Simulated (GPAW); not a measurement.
## Optical response of MgTe

Aim: the dielectric function of MgTe, and the optical constants that follow from it.

Method: DFT, PBE, plane-wave PAW (GPAW data sets), scalar-relativistic, RPA, optical limit, in GPAW 26.7.0.

### 1. Starting point

It takes space group F-43m (No. 216, cubic). Conventional cell: a = 6.464 Å, b = 6.464 Å, c = 6.464 Å, α = 90.00°, β = 90.00°, γ = 90.00°. Nearest to Te lie 4 Mg at 2.80 Å. Nearest to Mg lie 4 Te at 2.80 Å. Farther neighbours and most contacts between anions are not listed.

As a file:

```
Te Mg
1.0
     0.00000    3.23200    3.23200
     3.23200    0.00000    3.23200
     3.23200    3.23200    0.00000
Te Mg
1 1
Direct
  0.25000 0.25000 0.25000
  0.00000 0.00000 0.00000
```

### 2. Bands for the response

The response needs many more empty bands than the density does.

This step: DFT, PBE, plane-wave PAW (GPAW data sets), scalar-relativistic, bands at fixed density (GPAW 26.7.0).

Input file nscf.py:

```python
from ase.dft.bandgap import bandgap
from gpaw import GPAW, FermiDirac

calc = GPAW('gs.gpw').fixed_density(kpts={'size': (9, 9, 9), 'gamma': True}, nbands=64, convergence={'bands': 58},
                                    occupations=FermiDirac(0.001), txt='nscf.txt')
print('gap (eV)', bandgap(calc, output=None)[0])
print('direct gap (eV)', bandgap(calc, direct=True, output=None)[0])
print('top band over the Fermi level (eV)', min(calc.get_eigenvalues(kpt=k)[57] for k in range(len(calc.get_ibz_k_points()))) - calc.get_fermi_level())
calc.write('full.gpw', mode='all')
```

Run with:

```console
$ OMP_NUM_THREADS=1 python nscf.py
```

Numbers of over 12 decimals in the logs are rounded to 6 here.

Output:

```text
Diagonalizing LCAO Hamiltonian
Converting LCAO to pw mode
convergence criteria:
- Maximum integral of absolute [eigenst]ate change: 4e-08 eV^2 / valence electron
maximum number of iterations: 150

SCF iterations
|iter     |      energy | eigst |  dens |
|iter:   1||             | +4.06 |       |
|iter:   2||             | +2.80 |       |
|iter:   3||             | +1.74 |       |
|iter:   4||             | +0.51 |       |
|iter:   5||             | -0.45 |       |
|iter:   6||             | -1.45 |       |
|iter:   7||             | -2.34 |       |
|iter:   8||             | -3.37 |       |
|iter:   9||             | -4.22 |       |
|iter:  10||             | -5.21 |       |
|iter:  11||             | -5.97 |       |
|iter:  12||             | -6.48 |       |
|iter:  13||             | -6.90 |       |
|iter:  14||             | -7.24 |       |
|iter:  15||             | -7.51c|       |
SCF steps: 15
  __  _  _
 | _ |_)|_||  |
 |__||  | ||/\| - 26.7.0

Versions:
  Python: 3.12.14
  ASE:    3.29.0
  Numpy:  2.5.5
  Scipy:  1.18.1
  Libxc:  7.0.0

Input parameters:
  mode=PW(ecut=500.0),
  convergence={'bands': 58},
  gpts=array([24, 24, 24]),
  kpts=MonkhorstPack(size=(9, 9, 9), gamma=True),
  maxiter=150,
  nbands=64,
  occupations=Occupations(name='fermi-dirac', width=0.001, fixmagmom=False),
  parallel={},
  xc=XC(name='PBE')

--- standard output ---
gap (eV) 2.431784
direct gap (eV) 2.431784
top band over the Fermi level (eV) 37.169640
```

Run time: 83 s. Hardware: 1 thread of Arm Neoverse V2, shared host; peak memory 0.22 GiB.

This step gave:

- gap on the k-mesh: 2.432 eV
- direct gap on the mesh: 2.432 eV

### 3. Dielectric function, RPA

Transitions between filled and empty bands, summed over the zone, give the optical response, so mesh, band count and broadening shape it.

The induced potential is part of this response.

This step: DFT, PBE, plane-wave PAW (GPAW data sets), scalar-relativistic, RPA, optical limit (GPAW 26.7.0).

Input file df.py:

```python
from gpaw.response.df import DielectricFunction

df = DielectricFunction('full.gpw', frequencies={'type': 'nonlinear', 'domega0': 0.03, 'omega2': 8},
                        ecut=50,
                        eta=0.15,
                        nbands=58,
                        txt='df.txt')
for direction in ['x']:
    df.get_dielectric_function(xc='RPA', direction=direction, filename=f'df_{direction}.csv')
```

Run with:

```console
$ OMP_NUM_THREADS=1 python df.py
```

Output:

```text
Using integrator: PointIntegrator
NonLinearFrequencyDescriptor(from 0.000 to 119.164 eV, 555 points)
Nonperiodic BCs:  [False False False]
Using integrator: PointIntegrator
NonLinearFrequencyDescriptor(from 0.000 to 119.164 eV, 555 points)
Nonperiodic BCs:  [False False False]

Calculating chi0 body with:
    Ground state adapter containing:
    Number of spins: 1
    Number of kpoints: 729
    Number of irreducible kpoints: 35
    Number of completely occupied states: 8
    Number of partially occupied states: 8

    Linear response parametrization:
    q_c: [0.0, 0.0, 0.0]
    Number of frequency points: 555
    Planewave cutoff: 50.0
    Number of bands: 58
    Number of planewaves: 59
    Broadening (eta): 0.15

Integrating chi0 body.

Symmetries of q_c:
    Direct symmetries (Uq -> q): 24
    Indirect symmetries (TUq -> q): 24
In total 48 allowed symmetries.

35 groups of equivalent kpoints. 95.198903% reduction.

Integral kind: spectral function

Calculating chi0 optical extensions with:
    Ground state adapter containing:
    Number of spins: 1
    Number of kpoints: 729
    Number of irreducible kpoints: 35
    Number of completely occupied states: 8
    Number of partially occupied states: 8

    Linear response parametrization:
    Number of frequency points: 555
    Planewave cutoff: 50.0
    Number of bands: 58
    Number of planewaves: 59
    Broadening (eta): 0.15
Integrating chi0 head and wings.

Symmetries of q_c:
    Direct symmetries (Uq -> q): 24
    Indirect symmetries (TUq -> q): 24
In total 48 allowed symmetries.

35 groups of equivalent kpoints. 95.198903% reduction.

Integral kind: spectral function wings
```

The job ended after 9.4 s (1 thread; peak memory 0.29 GiB).

This step gave:

- electronic dielectric constant ε∞, mean over x, y and z (by symmetry where fewer were run): 4.944
- main peak of Im epsilon, first axis: 4.696 eV

Some rows of df_x.csv (energy; Re and Im without local fields; Re and Im with them):

```text
0.000000, 5.942841, -0.000000, 4.943952, 0.000000
0.429336, 5.982091, 0.027859, 4.973993, 0.021330
0.878195, 6.112731, 0.061079, 5.074083, 0.046847
1.347938, 6.370275, 0.107626, 5.271995, 0.082960
1.840057, 6.838333, 0.192474, 5.634870, 0.150876
2.356191, 7.685290, 0.617769, 6.294348, 0.531013
2.898142, 9.130294, 1.286927, 7.370419, 1.061310
3.467895, 11.073957, 3.180986, 8.641413, 2.447414
4.067647, 12.738038, 9.151433, 9.763329, 6.247383
4.699832, 3.719169, 13.610362, 4.041446, 9.997234
5.367152, -0.649011, 8.608205, 0.012932, 6.567691
6.072622, -0.931843, 8.127143, 0.570524, 5.193993
6.819608, -3.564370, 4.765069, -1.283910, 4.810268
7.611886, -2.278555, 3.179008, -1.026750, 3.043684
8.453705, -1.999500, 2.110119, -1.000940, 2.430348
9.349861, -1.344242, 1.174058, -0.894268, 1.424901
10.305790, -0.885817, 0.849366, -0.570157, 1.077066
11.327680, -0.497709, 0.466768, -0.404739, 0.584044
12.422601, -0.093338, 0.442819, 0.028626, 0.434837
13.598673, 0.074491, 0.407976, 0.222922, 0.365877
```

Values under the direct gap are tails of Lorentzian lines. Im ε, E ∥ x against photon energy; read off at these points:

photon energy (eV), Im ε, E ∥ x and a bar:
```
     0.00       0.00 
     0.50       0.03 
     1.00       0.05 
     1.50       0.10 
     2.00       0.19 #
     2.50       0.61 ##
     3.00       1.57 #####
     3.50       2.72 ########
     4.00       4.91 ###############
     4.50       8.30 #########################
     4.70      10.00 ##############################
     5.00       8.23 #########################
     5.50       6.06 ##################
     6.00       4.96 ###############
     6.50       4.92 ###############
     7.00       3.87 ############
     7.50       3.13 #########
     8.00       2.61 ########
     8.50       2.35 #######
     9.00       1.87 ######
     9.50       1.43 ####
    10.00       1.15 ###
    10.50       1.08 ###
    11.00       0.75 ##
    11.50       0.47 #
    12.00       0.54 ##
    12.50       0.44 #
    13.00       0.43 #
    13.50       0.37 #
```

Re ε, E ∥ x against photon energy:

photon energy (eV), Re ε, E ∥ x and a bar from the least value:
```
      0.0       4.94 #################
      0.5       4.98 #################
      1.0       5.12 ##################
      1.5       5.36 ##################
      2.0       5.81 ####################
      2.5       6.28 #####################
      3.0       7.39 ########################
      3.5       8.78 ############################
      4.0       9.63 ##############################
      4.5       6.06 ####################
      5.0       1.37 ########
      5.5       0.42 #####
      6.0       0.65 ######
      6.5      -0.26 ###
      7.0      -1.15 #
      7.5      -1.24 #
      8.0      -1.50 
      8.5      -1.08 #
      9.0      -1.04 #
      9.5      -0.79 ##
     10.0      -0.68 ##
     10.5      -0.61 ##
     11.0      -0.51 ###
     11.5      -0.27 ###
     12.0      -0.06 ####
     12.5       0.07 ####
     13.0       0.11 ####
     13.5       0.19 #####
```

The reflectivity at normal incidence, E ∥ x has structure finer than the step of the table below, so its rows give means over 0.25 eV, whole bins alone (the curve runs from 0 to 14.0 eV). Peaks (eV: height): 4.746: 37.0, 6.875: 37.7, 7.438: 37.0, 8.026: 39.6, 9.218: 38.2, 11.403: 38.1.

Table of reflectivity at normal incidence, E ∥ x by photon energy; means over each step:

photon energy (eV), reflectivity at normal incidence, E ∥ x (%) and a bar from the least value:
```
     0.25       14.4 #####
     0.50       14.5 #####
     0.75       14.7 #####
     1.00       15.0 #####
     1.25       15.3 ######
     1.50       15.8 ######
     1.75       16.3 #######
     2.00       17.1 ########
     2.25       18.2 #########
     2.50       18.7 #########
     2.75       20.3 ###########
     3.00       21.8 ############
     3.25       22.6 #############
     3.50       25.8 #################
     3.75       25.9 #################
     4.00       29.7 #####################
     4.25       33.0 ########################
     4.50       33.3 #########################
     4.75       36.6 ############################
     5.00       35.9 ###########################
     5.25       35.6 ###########################
     5.50       33.2 #########################
     5.75       32.9 ########################
     6.00       28.7 ####################
     6.25       30.9 ######################
     6.50       32.0 #######################
     6.75       35.4 ###########################
     7.00       35.4 ###########################
     7.25       34.5 ##########################
     7.50       35.6 ###########################
     7.75       33.8 #########################
     8.00       38.3 ##############################
     8.25       33.2 #########################
     8.50       34.3 ##########################
     8.75       34.7 ##########################
     9.00       36.1 ############################
     9.25       37.4 #############################
     9.50       34.4 ##########################
     9.75       35.3 ###########################
    10.00       34.2 ##########################
    10.25       32.5 ########################
    10.50       33.6 #########################
    10.75       36.0 ############################
    11.00       36.2 ############################
    11.25       36.7 ############################
    11.50       34.5 ##########################
    11.75       25.3 ################
    12.00       22.6 #############
    12.25       22.0 #############
    12.50       17.7 ########
    12.75       15.9 ######
    13.00       15.5 ######
    13.25       13.8 ####
    13.50       12.4 ###
    13.75       10.0
```

The loss function −Im 1/ε at q → 0, E ∥ x has structure finer than the step of the table below, so its rows give means over 0.5 eV, whole bins alone (the curve runs from 0 to 14.0 eV). Peaks (eV: height): 12.42: 2.29.

Values under the direct gap are tails of Lorentzian lines. Loss function −Im 1/ε at q → 0, E ∥ x against energy loss; means over each step:

```
energy loss (eV)  loss function −Im 1/ε at q → 0, E ∥ x
             0.5                                0.00101
             1.0                                0.00211
             1.5                                0.00347
             2.0                                0.00607
             2.5                                 0.0134
             3.0                                 0.0235
             3.5                                 0.0362
             4.0                                 0.0492
             4.5                                 0.0786
             5.0                                  0.116
             5.5                                  0.159
             6.0                                  0.197
             6.5                                  0.195
             7.0                                  0.228
             7.5                                  0.271
             8.0                                  0.311
             8.5                                  0.372
             9.0                                  0.411
             9.5                                  0.523
            10.0                                  0.641
            10.5                                  0.729
            11.0                                  0.938
            11.5                                   1.56
            12.0                                   1.91
            12.5                                   2.12
            13.0                                   2.10
            13.5                                   2.05
```

Table of refractive index n and extinction k by photon energy:

```csv
photon energy (eV),n,k
0.0,2.22,0
0.5,2.23,0.00561
1.0,2.26,0.0121
1.5,2.32,0.0213
2.0,2.41,0.0402
2.5,2.51,0.121
3.0,2.73,0.287
3.5,3.00,0.454
4.0,3.20,0.767
4.5,2.86,1.45
5.0,2.20,1.87
5.5,1.80,1.68
6.0,1.68,1.47
6.5,1.53,1.61
7.0,1.20,1.61
7.5,1.03,1.52
8.0,0.868,1.50
8.5,0.867,1.35
9.0,0.742,1.26
9.5,0.649,1.10
10.0,0.573,1.00
10.5,0.561,0.961
11.0,0.445,0.839
11.5,0.368,0.636
12.0,0.489,0.548
12.5,0.510,0.431
13.0,0.526,0.409
13.5,0.552,0.337
```

From ε follow the optical constants at some laser and lamp lines:

| wavelength (nm) | n | k | R (%) | 1/α |
| --- | --- | --- | --- | --- |
| 1550 | 2.25 | 0.009 | 14.8 | 13 µm |
| 800 | 2.32 | 0.023 | 15.9 | 2.8 µm |
| 633 | 2.40 | 0.038 | 17.0 | 1.3 µm |
| 450 | 2.63 | 0.123 | 20.3 | 291 nm |
| 405 | 2.70 | 0.314 | 21.7 | 102 nm |
| 308 | 3.23 | 0.829 | 30.5 | 30 nm |
| 193 | 1.56 | 1.632 | 32.3 | 9.4 nm |

Below the direct gap, k and the depth come from the tails of the Lorentzian lines, not from transitions.

Rows near the edge hang on the gap, which this functional as a rule makes too small, and phonon-assisted absorption is left out.

### 4. What came out

* electronic dielectric constant ε∞, mean over x, y and z (by symmetry where fewer were run) (RPA): 4.94
* main peak of Im epsilon, first axis: 4.70 eV

At this level (PBE, RPA) MgTe has ε∞ = 4.94 and n = 2.25 at 1550 nm, and Im ε peaks at 4.7 eV. On the mesh the gap is 2.43 eV and the least direct gap 2.43 eV. Local fields change the static value along x from 5.94 to 4.94 (-17 %). Distinct maxima of Im ε, read by a parabola through the highest points, lie at 3.67 eV (4.3), 4.70 eV (10.0) and 6.29 eV (5.3). Excitons and phonon-assisted transitions are missing; PBE gaps are as a rule too small, which pulls the onset down and ε∞ up. Spin-orbit coupling is left out although heavy atoms are present. The sum runs over mesh points, so small or evenly spaced maxima can still be ripples of the mesh.

[Machine, clock and banner lines and Python warnings are left out of the logs.]

[Logs are printed without paths, hosts, clocks, repeated set-up lines and the standing remarks that a program may print on its own settings, such as how far it seeks lower states.]

[Hosts, paths, dates, database ids (printed as entryN), source tags and the programs' standing remarks are cut or masked in the printed files.]
